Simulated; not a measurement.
# FeAgO2: which magnetic order is lowest

Aim: find out whether FeAgO2 carries moments, and which collinear order costs least.

Calculated with an electronic-structure code; PBEsol with U = 4.5 eV on Fe d; plane-wave spin-polarised DFT, collinear, PAW, self-consistent single point; PAW set soft_1.

Most raw output is cut from this account.

**1. Set-up**

Symmetry: R-3m, No. 166, trigonal system. The conventional cell has a = 3.039 Å, b = 3.039 Å, c = 18.590 Å, α = 90.00°, β = 90.00°, γ = 120.00°. Nearest to Fe lie 6 O at 2.04 Å. Ag has 2 O at 2.07 Å nearest. Nearest to O lie 3 Fe at 2.04 Å and 1 Ag at 2.07 Å. Farther neighbours and most contacts between anions are not listed.

**2. Run 1 (ferro +)**

The first start has every moment pointing the same way.

input.yaml reads:

```yaml
crystal:
  lattice:
    - [1.51955, 0.8773126015, 6.1966666667]
    - [-1.51955, 0.8773126015, 6.1966666667]
    - [0.0, -1.7546252031, 6.1966666667]
  atoms:
    - { symbol: Fe, position: [0.5, 0.5, 0.5], spin: 4.0 }
    - { symbol: Ag, position: [0.0, 0.0, 0.0] }
    - { symbol: O, position: [0.1112, 0.1112, 0.1112] }
    - { symbol: O, position: [0.8888, 0.8888, 0.8888] }
magnetization:
  spin_polarized: true
kpoints:
  mp_grid: { grid: [10, 10, 10] }
hamiltonian:
  xc: pbesol
  hubbard:
    sites: [{ species: Fe, l: d, u_eff: 4.5 }]
    projectors: ortho-atomic
  pseudopotentials: { kind: paw, paw: { folder: soft_1 }, xc_functional: pbe }
scf:
  occupations: { method: fermi_dirac, width: 0.05 }
checkpoint:
  write: ground.run
  compress: false
  write_wavefunctions: false
  write_every: 100000
```

Launch:

```console
$ dft run input.yaml --threads 4 --pin off --max-ram 8192MiB --backend cpu --events-out ev --progress --plain --runs-dir out
```

Run time: 6.6 s. Hardware: 4 threads of Intel Xeon Platinum 8124M at 3.00GHz (Skylake/Cascade Lake), shared host; peak memory 0.61 GiB; 24 s of CPU time.

Site moment by atom:

```
atom  site moment (μB)
 Fe1              3.94
 Ag2              0.04
  O3              0.29
  O4              0.29
```

The run ends ferromagnetic, with moments up to 3.94 μB.

**3. Start 2: antiferro q=(0,0,1/2) +−**

Wavevectors q are in fractions of the reciprocal vectors of the first cell as typed.

Now an order with opposed moments, at the same cutoff and smearing.

The shells start from the occupation matrices of the lowest run so far, in the hope that the orders share one orbital state.

This order needs a doubled cell of 8 atoms.

input.yaml reads:

```yaml
crystal:
  lattice:
    - [1.51955, 0.8773126015, 6.1966666667]
    - [-1.51955, 0.8773126015, 6.1966666667]
    - [0.0, -3.5092504062, 12.3933333334]
  atoms:
    - { symbol: Fe, position: [0.5, 0.5, 0.25], spin: 4.0 }
    - { symbol: Fe, position: [0.5, 0.5, 0.75], spin: -4.0 }
    - { symbol: Ag, position: [0.0, 0.0, 0.0] }
    - { symbol: Ag, position: [0.0, 0.0, 0.5] }
    - { symbol: O, position: [0.1112, 0.1112, 0.0556] }
    - { symbol: O, position: [0.1112, 0.1112, 0.5556] }
    - { symbol: O, position: [0.8888, 0.8888, 0.4444] }
    - { symbol: O, position: [0.8888, 0.8888, 0.9444] }
magnetization:
  spin_polarized: true
kpoints:
  mp_grid: { grid: [10, 10, 5] }
hamiltonian:
  xc: pbesol
  hubbard:
    occupation_matrices:
      a0_more:
        matrix:
          - [0.9977, 0.0, 0.0, 0.0, 0.0]
          - [0.0, 0.9959, 0.0, 0.0, -0.0019]
          - [0.0, 0.0, 0.9959, -0.0019, 0.0]
          - [0.0, 0.0, -0.0019, 0.9963, 0.0]
          - [0.0, -0.0019, 0.0, 0.0, 0.9963]
      a0_less:
        matrix:
          - [0.0636, 0.0, 0.0, 0.0, 0.0]
          - [0.0, 0.2208, 0.0, 0.0, 0.1115]
          - [0.0, 0.0, 0.2208, 0.1115, 0.0]
          - [0.0, 0.0, 0.1115, 0.175, 0.0]
          - [0.0, 0.1115, 0.0, 0.0, 0.175]
    sites:
      - { site: 0, l: d, u_eff: 4.5, starting_ns: [{ spin: up, occupation_matrix: a0_more }, { spin: down, occupation_matrix: a0_less }] }
      - { site: 1, l: d, u_eff: 4.5, starting_ns: [{ spin: up, occupation_matrix: a0_less }, { spin: down, occupation_matrix: a0_more }] }
    projectors: ortho-atomic
  pseudopotentials: { kind: paw, paw: { folder: soft_1 }, xc_functional: pbe }
scf:
  occupations: { method: fermi_dirac, width: 0.05 }
  lower_state_search: "off"
checkpoint:
  write: ground.run
  compress: false
  write_wavefunctions: false
  write_every: 100000
```

Elapsed: 17 s, on 4 threads; peak memory 1.4 GiB; 59 s of CPU time.

Site moment by atom:

```
atom  site moment (μB)
 Fe1              3.91
 Fe2             -3.91
 Ag3              0.00
 Ag4              0.00
  O5              0.09
  O6             -0.09
  O7              0.09
  O8             -0.09
```

The run ends antiferromagnetic, with moments up to 3.91 μB, 6.13 meV an atom below the first run in free energy.

**4. Order 3, typed as antiferro q=(1/2,1/2,1/2) +−**

A self-consistent run from these starting moments shows which magnetic state they lead to.

The shells start from the occupation matrices of the lowest run so far, in the hope that the orders share one orbital state.

This order needs a doubled cell of 8 atoms.

This run holds the same structure in another cell (a 6.440 → 12.881 Å, b 6.440 → 12.517 Å, c 12.881 → 12.517 Å, α 27.3 → 13.9°, β 27.3 → 13.6°, γ 27.3 → 13.6°).

input.yaml reads:

```yaml
crystal:
  lattice:
    - [3.0391, 1.754625203, 12.3933333334]
    - [0.0, 1.754625203, 12.3933333334]
    - [1.51955, -0.8773126016, 12.3933333334]
  atoms:
    - { symbol: Fe, position: [0.75, 0.5, 0.5], spin: 4.0 }
    - { symbol: Fe, position: [0.25, 0.5, 0.5], spin: -4.0 }
    - { symbol: Ag, position: [0.0, 0.0, 0.0] }
    - { symbol: Ag, position: [0.5, 0.0, 0.0] }
    - { symbol: O, position: [0.9444, 0.1112, 0.1112] }
    - { symbol: O, position: [0.4444, 0.1112, 0.1112] }
    - { symbol: O, position: [0.5556, 0.8888, 0.8888] }
    - { symbol: O, position: [0.0556, 0.8888, 0.8888] }
magnetization:
  spin_polarized: true
kpoints:
  mp_grid: { grid: [5, 10, 10] }
hamiltonian:
  xc: pbesol
  hubbard:
    occupation_matrices:
      a0_more:
        matrix:
          - [0.9974, 0.0, 0.0005, 0.0001, 0.0]
          - [0.0, 0.9934, 0.0, 0.0, -0.0026]
          - [0.0005, 0.0, 0.9946, -0.0026, 0.0]
          - [0.0001, 0.0, -0.0026, 0.9958, 0.0]
          - [0.0, -0.0026, 0.0, 0.0, 0.9959]
      a0_less:
        matrix:
          - [0.0703, 0.0, -0.0039, 0.0034, 0.0]
          - [0.0, 0.2334, 0.0, 0.0, 0.1064]
          - [-0.0039, 0.0, 0.2153, 0.1068, 0.0]
          - [0.0034, 0.0, 0.1068, 0.1715, 0.0]
          - [0.0, 0.1064, 0.0, 0.0, 0.1784]
    sites:
      - { site: 0, l: d, u_eff: 4.5, starting_ns: [{ spin: up, occupation_matrix: a0_more }, { spin: down, occupation_matrix: a0_less }] }
      - { site: 1, l: d, u_eff: 4.5, starting_ns: [{ spin: up, occupation_matrix: a0_less }, { spin: down, occupation_matrix: a0_more }] }
    projectors: ortho-atomic
  pseudopotentials: { kind: paw, paw: { folder: soft_1 }, xc_functional: pbe }
scf:
  occupations: { method: fermi_dirac, width: 0.05 }
  lower_state_search: "off"
checkpoint:
  write: ground.run
  compress: false
  write_wavefunctions: false
  write_every: 100000
```

Run time: 17 s. Hardware: 4 threads; peak memory 1.4 GiB; 61 s of CPU time.

Site moment by atom:

```
atom  site moment (μB)
 Fe1              3.93
 Fe2             -3.93
 Ag3              0.00
 Ag4              0.00
  O5             -0.28
  O6              0.28
  O7             -0.28
  O8              0.28
```

The run ends antiferromagnetic, with moments up to 3.93 μB, 1.90 meV an atom below the first run in free energy.

**5. Order 4, typed as antiferro q=(0,1/2,1/2) +−**

To compare like with like, the orbital state of the lowest run so far is carried over.

This order needs a doubled cell of 8 atoms.

This run holds the same structure in another cell (a 12.881 → 6.440 Å, b 12.517 → 12.881 Å, α 13.9 → 13.6°, β 13.6 → 23.9°, γ 13.6 → 27.3°).

input.yaml, the sections that differ from step 4:

```yaml
crystal:
  lattice:
    - [1.51955, 0.8773126015, 6.1966666667]
    - [-3.0391, 1.754625203, 12.3933333334]
    - [-1.51955, -0.8773126016, 12.3933333334]
  atoms:
    - { symbol: Fe, position: [0.5, 0.0, 0.5], spin: 4.0 }
    - { symbol: Fe, position: [0.5, 0.5, 0.5], spin: -4.0 }
    - { symbol: Ag, position: [0.0, 0.0, 0.0] }
    - { symbol: Ag, position: [0.0, 0.5, 0.0] }
    - { symbol: O, position: [0.1112, 0.0, 0.1112] }
    - { symbol: O, position: [0.1112, 0.5, 0.1112] }
    - { symbol: O, position: [0.8888, 0.0, 0.8888] }
    - { symbol: O, position: [0.8888, 0.5, 0.8888] }
kpoints:
  mp_grid: { grid: [10, 5, 10] }
# magnetization, hamiltonian, scf, checkpoint: as in step 4
```

Run time: 30 s. Hardware: 4 threads; peak memory 2.2 GiB.

The run ends antiferromagnetic, with moments up to 3.91 μB, 6.65 meV an atom below the first run in free energy.

**6. Start 5: antiferro q=(0,0,1/2) +−**

The same order again, its shells started from the orbital state of the lowest run.

input.yaml reads:

```yaml
crystal:
  lattice:
    - [1.51955, 0.8773126015, 6.1966666667]
    - [-1.51955, 0.8773126015, 6.1966666667]
    - [0.0, -3.5092504062, 12.3933333334]
  atoms:
    - { symbol: Fe, position: [0.5, 0.5, 0.25], spin: 4.0 }
    - { symbol: Fe, position: [0.5, 0.5, 0.75], spin: -4.0 }
    - { symbol: Ag, position: [0.0, 0.0, 0.0] }
    - { symbol: Ag, position: [0.0, 0.0, 0.5] }
    - { symbol: O, position: [0.1112, 0.1112, 0.0556] }
    - { symbol: O, position: [0.1112, 0.1112, 0.5556] }
    - { symbol: O, position: [0.8888, 0.8888, 0.4444] }
    - { symbol: O, position: [0.8888, 0.8888, 0.9444] }
magnetization:
  spin_polarized: true
kpoints:
  mp_grid: { grid: [10, 10, 5] }
hamiltonian:
  xc: pbesol
  hubbard:
    occupation_matrices:
      a0_more:
        matrix:
          - [0.9974, -0.0004, -0.0002, 0.0, -0.0001]
          - [-0.0004, 0.9943, 0.0005, 0.0, -0.0026]
          - [-0.0002, 0.0005, 0.9937, -0.0026, 0.0]
          - [0.0, 0.0, -0.0026, 0.9958, -0.0001]
          - [-0.0001, -0.0026, 0.0, -0.0001, 0.9958]
      a0_less:
        matrix:
          - [0.0703, 0.003, 0.0017, -0.0016, -0.0028]
          - [0.003, 0.2194, -0.0081, 0.0001, 0.1066]
          - [0.0017, -0.0081, 0.2288, 0.1065, 0.0001]
          - [-0.0016, 0.0001, 0.1065, 0.1773, -0.0031]
          - [-0.0028, 0.1066, 0.0001, -0.0031, 0.1737]
    sites:
      - { site: 0, l: d, u_eff: 4.5, starting_ns: [{ spin: up, occupation_matrix: a0_more }, { spin: down, occupation_matrix: a0_less }] }
      - { site: 1, l: d, u_eff: 4.5, starting_ns: [{ spin: up, occupation_matrix: a0_less }, { spin: down, occupation_matrix: a0_more }] }
    projectors: ortho-atomic
  pseudopotentials: { kind: paw, paw: { folder: soft_1 }, xc_functional: pbe }
scf:
  occupations: { method: fermi_dirac, width: 0.05 }
  lower_state_search: "off"
checkpoint:
  write: ground.run
  compress: false
  write_wavefunctions: false
  write_every: 100000
```

Wall time 29 s (4 threads); peak memory 2.2 GiB; 1.8 min of CPU time.

The run ends antiferromagnetic, with moments up to 3.91 μB, 6.13 meV an atom below the first run in free energy.

It ends on the same state as the earlier run of this order.

**7. Order 6, typed as antiferro q=(1/2,1/2,1/2) +−**

An open shell under U can end in several orbital states, so this order is run again from the occupation matrices of the lowest run so far.

input.yaml, the sections that differ from step 6:

```yaml
crystal:
  lattice:
    - [3.0391, 1.754625203, 12.3933333334]
    - [0.0, 1.754625203, 12.3933333334]
    - [1.51955, -0.8773126016, 12.3933333334]
  atoms:
    - { symbol: Fe, position: [0.75, 0.5, 0.5], spin: 4.0 }
    - { symbol: Fe, position: [0.25, 0.5, 0.5], spin: -4.0 }
    - { symbol: Ag, position: [0.0, 0.0, 0.0] }
    - { symbol: Ag, position: [0.5, 0.0, 0.0] }
    - { symbol: O, position: [0.9444, 0.1112, 0.1112] }
    - { symbol: O, position: [0.4444, 0.1112, 0.1112] }
    - { symbol: O, position: [0.5556, 0.8888, 0.8888] }
    - { symbol: O, position: [0.0556, 0.8888, 0.8888] }
kpoints:
  mp_grid: { grid: [5, 10, 10] }
# magnetization, hamiltonian, scf, checkpoint: as in step 6
```

Wall time 30 s (4 threads); peak memory 2.2 GiB.

The run ends antiferromagnetic, with moments up to 3.93 μB, 1.90 meV an atom below the first run in free energy.

It ends on the same state as the earlier run of this order.

**8. Order 7, typed as ferro +**

An open shell under U can end in several orbital states, so this order is run again from the occupation matrices of the lowest run so far.

input.yaml reads:

```yaml
crystal:
  lattice:
    - [1.51955, 0.8773126015, 6.1966666667]
    - [-1.51955, 0.8773126015, 6.1966666667]
    - [0.0, -1.7546252031, 6.1966666667]
  atoms:
    - { symbol: Fe, position: [0.5, 0.5, 0.5], spin: 4.0 }
    - { symbol: Ag, position: [0.0, 0.0, 0.0] }
    - { symbol: O, position: [0.1112, 0.1112, 0.1112] }
    - { symbol: O, position: [0.8888, 0.8888, 0.8888] }
magnetization:
  spin_polarized: true
kpoints:
  mp_grid: { grid: [10, 10, 10] }
hamiltonian:
  xc: pbesol
  hubbard:
    occupation_matrices:
      a0_more:
        matrix:
          - [0.9974, -0.0004, -0.0002, 0.0, -0.0001]
          - [-0.0004, 0.9943, 0.0005, 0.0, -0.0026]
          - [-0.0002, 0.0005, 0.9937, -0.0026, 0.0]
          - [0.0, 0.0, -0.0026, 0.9958, -0.0001]
          - [-0.0001, -0.0026, 0.0, -0.0001, 0.9958]
      a0_less:
        matrix:
          - [0.0703, 0.003, 0.0017, -0.0016, -0.0028]
          - [0.003, 0.2194, -0.0081, 0.0001, 0.1066]
          - [0.0017, -0.0081, 0.2288, 0.1065, 0.0001]
          - [-0.0016, 0.0001, 0.1065, 0.1773, -0.0031]
          - [-0.0028, 0.1066, 0.0001, -0.0031, 0.1737]
    sites:
      - { site: 0, l: d, u_eff: 4.5, starting_ns: [{ spin: up, occupation_matrix: a0_more }, { spin: down, occupation_matrix: a0_less }] }
    projectors: ortho-atomic
  pseudopotentials: { kind: paw, paw: { folder: soft_1 }, xc_functional: pbe }
scf:
  occupations: { method: fermi_dirac, width: 0.05 }
  lower_state_search: "off"
checkpoint:
  write: ground.run
  compress: false
  write_wavefunctions: false
  write_every: 100000
```

It took 24 s on 4 threads; peak memory 1.4 GiB; 90 s of CPU time.

The run ends ferromagnetic, with moments up to 3.94 μB.

It ends on the same state as the earlier run of this order.

**9. The states side by side**

Lowest of the starts tried; no proof of the ground state. Ranking, by row:

```
                 typed order        final state  order kept  energy over the lowest (meV an atom)  energy (meV a magnetic atom)  largest moment (μB)  net moment (μB a cell)  atoms
  antiferro q=(0,1/2,1/2) +-  antiferromagnetic         yes                                     0                             0                3.911                       0      8
    antiferro q=(0,0,1/2) +-  antiferromagnetic         yes                                 0.514                         2.054                3.912                       0      8
antiferro q=(1/2,1/2,1/2) +-  antiferromagnetic         yes                                 4.748                         18.99                3.932                       0      8
                     ferro +      ferromagnetic         yes                                 6.648                         26.59                3.936                       5      4
```

**10. Do the couplings give these energies?**

Couplings from a run on the lowest state (constrained moments), the nearest shells, then any above a tenth of the largest J:

```
 pair  distance (Å)  mean J (meV)  range within the shell (meV)
Fe–Fe          3.04         -2.23                          0.19
Fe–Fe          5.26        -0.674                         0.019
Fe–Fe          6.08         -1.12                         0.025
Fe–Fe          6.44        -0.247                        0.0093
Fe–Fe          7.12       0.00733                        0.0070
Fe–Fe          7.74       -0.0899                         0.021
Fe–Fe          8.04       -0.0380                         0.027
Fe–Fe          8.86       -0.0587                             0
```

With E = −Σ J e·e over ordered pairs, summed pair by pair out to 11.16 Å, the orders cost (meV a magnetic atom):

```
                 typed order  self-consistent  from the couplings
  antiferro q=(0,1/2,1/2) +-              0.0                 0.0
    antiferro q=(0,0,1/2) +-              2.1                 1.3
antiferro q=(1/2,1/2,1/2) +-             19.0                20.7
                     ferro +             26.6                28.3
```

**11. Results**

| Quantity | Value |
| --- | --- |
| lowest state found | antiferromagnetic (typed antiferro q=(0,1/2,1/2) +−) |
| largest site moment in that state | 3.91 μB |
| net moment a cell in that state | 0 μB |
| next state | antiferromagnetic, 2.05 meV a magnetic atom higher |

In words: Of the runs that finished, the antiferromagnetic state from the start «antiferro q=(0,1/2,1/2) +−» lies lowest, with moments up to 3.91 μB, 2.1 meV a magnetic atom below the next, another antiferromagnetic state. The moments on Fe change by no more than 1 % between the orders, so they keep their size. A coupling run on the lowest state with moments reads a negative rotation (-13 meV a cell at q = (0.20, 0.00, 0.30) of its cell, a point of a coarse mesh), so another order, collinear or not, may lie lower; for orders in the ranking the self-consistent energies outweigh this reading. The couplings rank the orders as the self-consistent runs do; the largest miss is 1.71 meV, on an order at 19.0 meV.

**Limits.** Only 4 distinct collinear end states were compared; further patterns, canted and longer-period orders are not in the ranking. The cell is a database entry; whether it is the phase that this substance takes at low temperature was not checked, so the results belong to this structure alone. The program's own search for lower states was off in the run that this rests on.

[Logs and program files are shortened in this print: banners, set-up blocks, solver, clock and traceback lines can be left out without a mark of their own.]

[Logs are printed without paths, hosts, clocks, repeated set-up lines and the standing remarks that a program may print on its own settings, such as how far it seeks lower states.]

[Hosts, paths, dates, database ids (printed as entryN), source tags and the programs' standing remarks are cut or masked in the printed files.]

[Where a cell is said to come from a database of computed structures, the database is the Materials Project.]
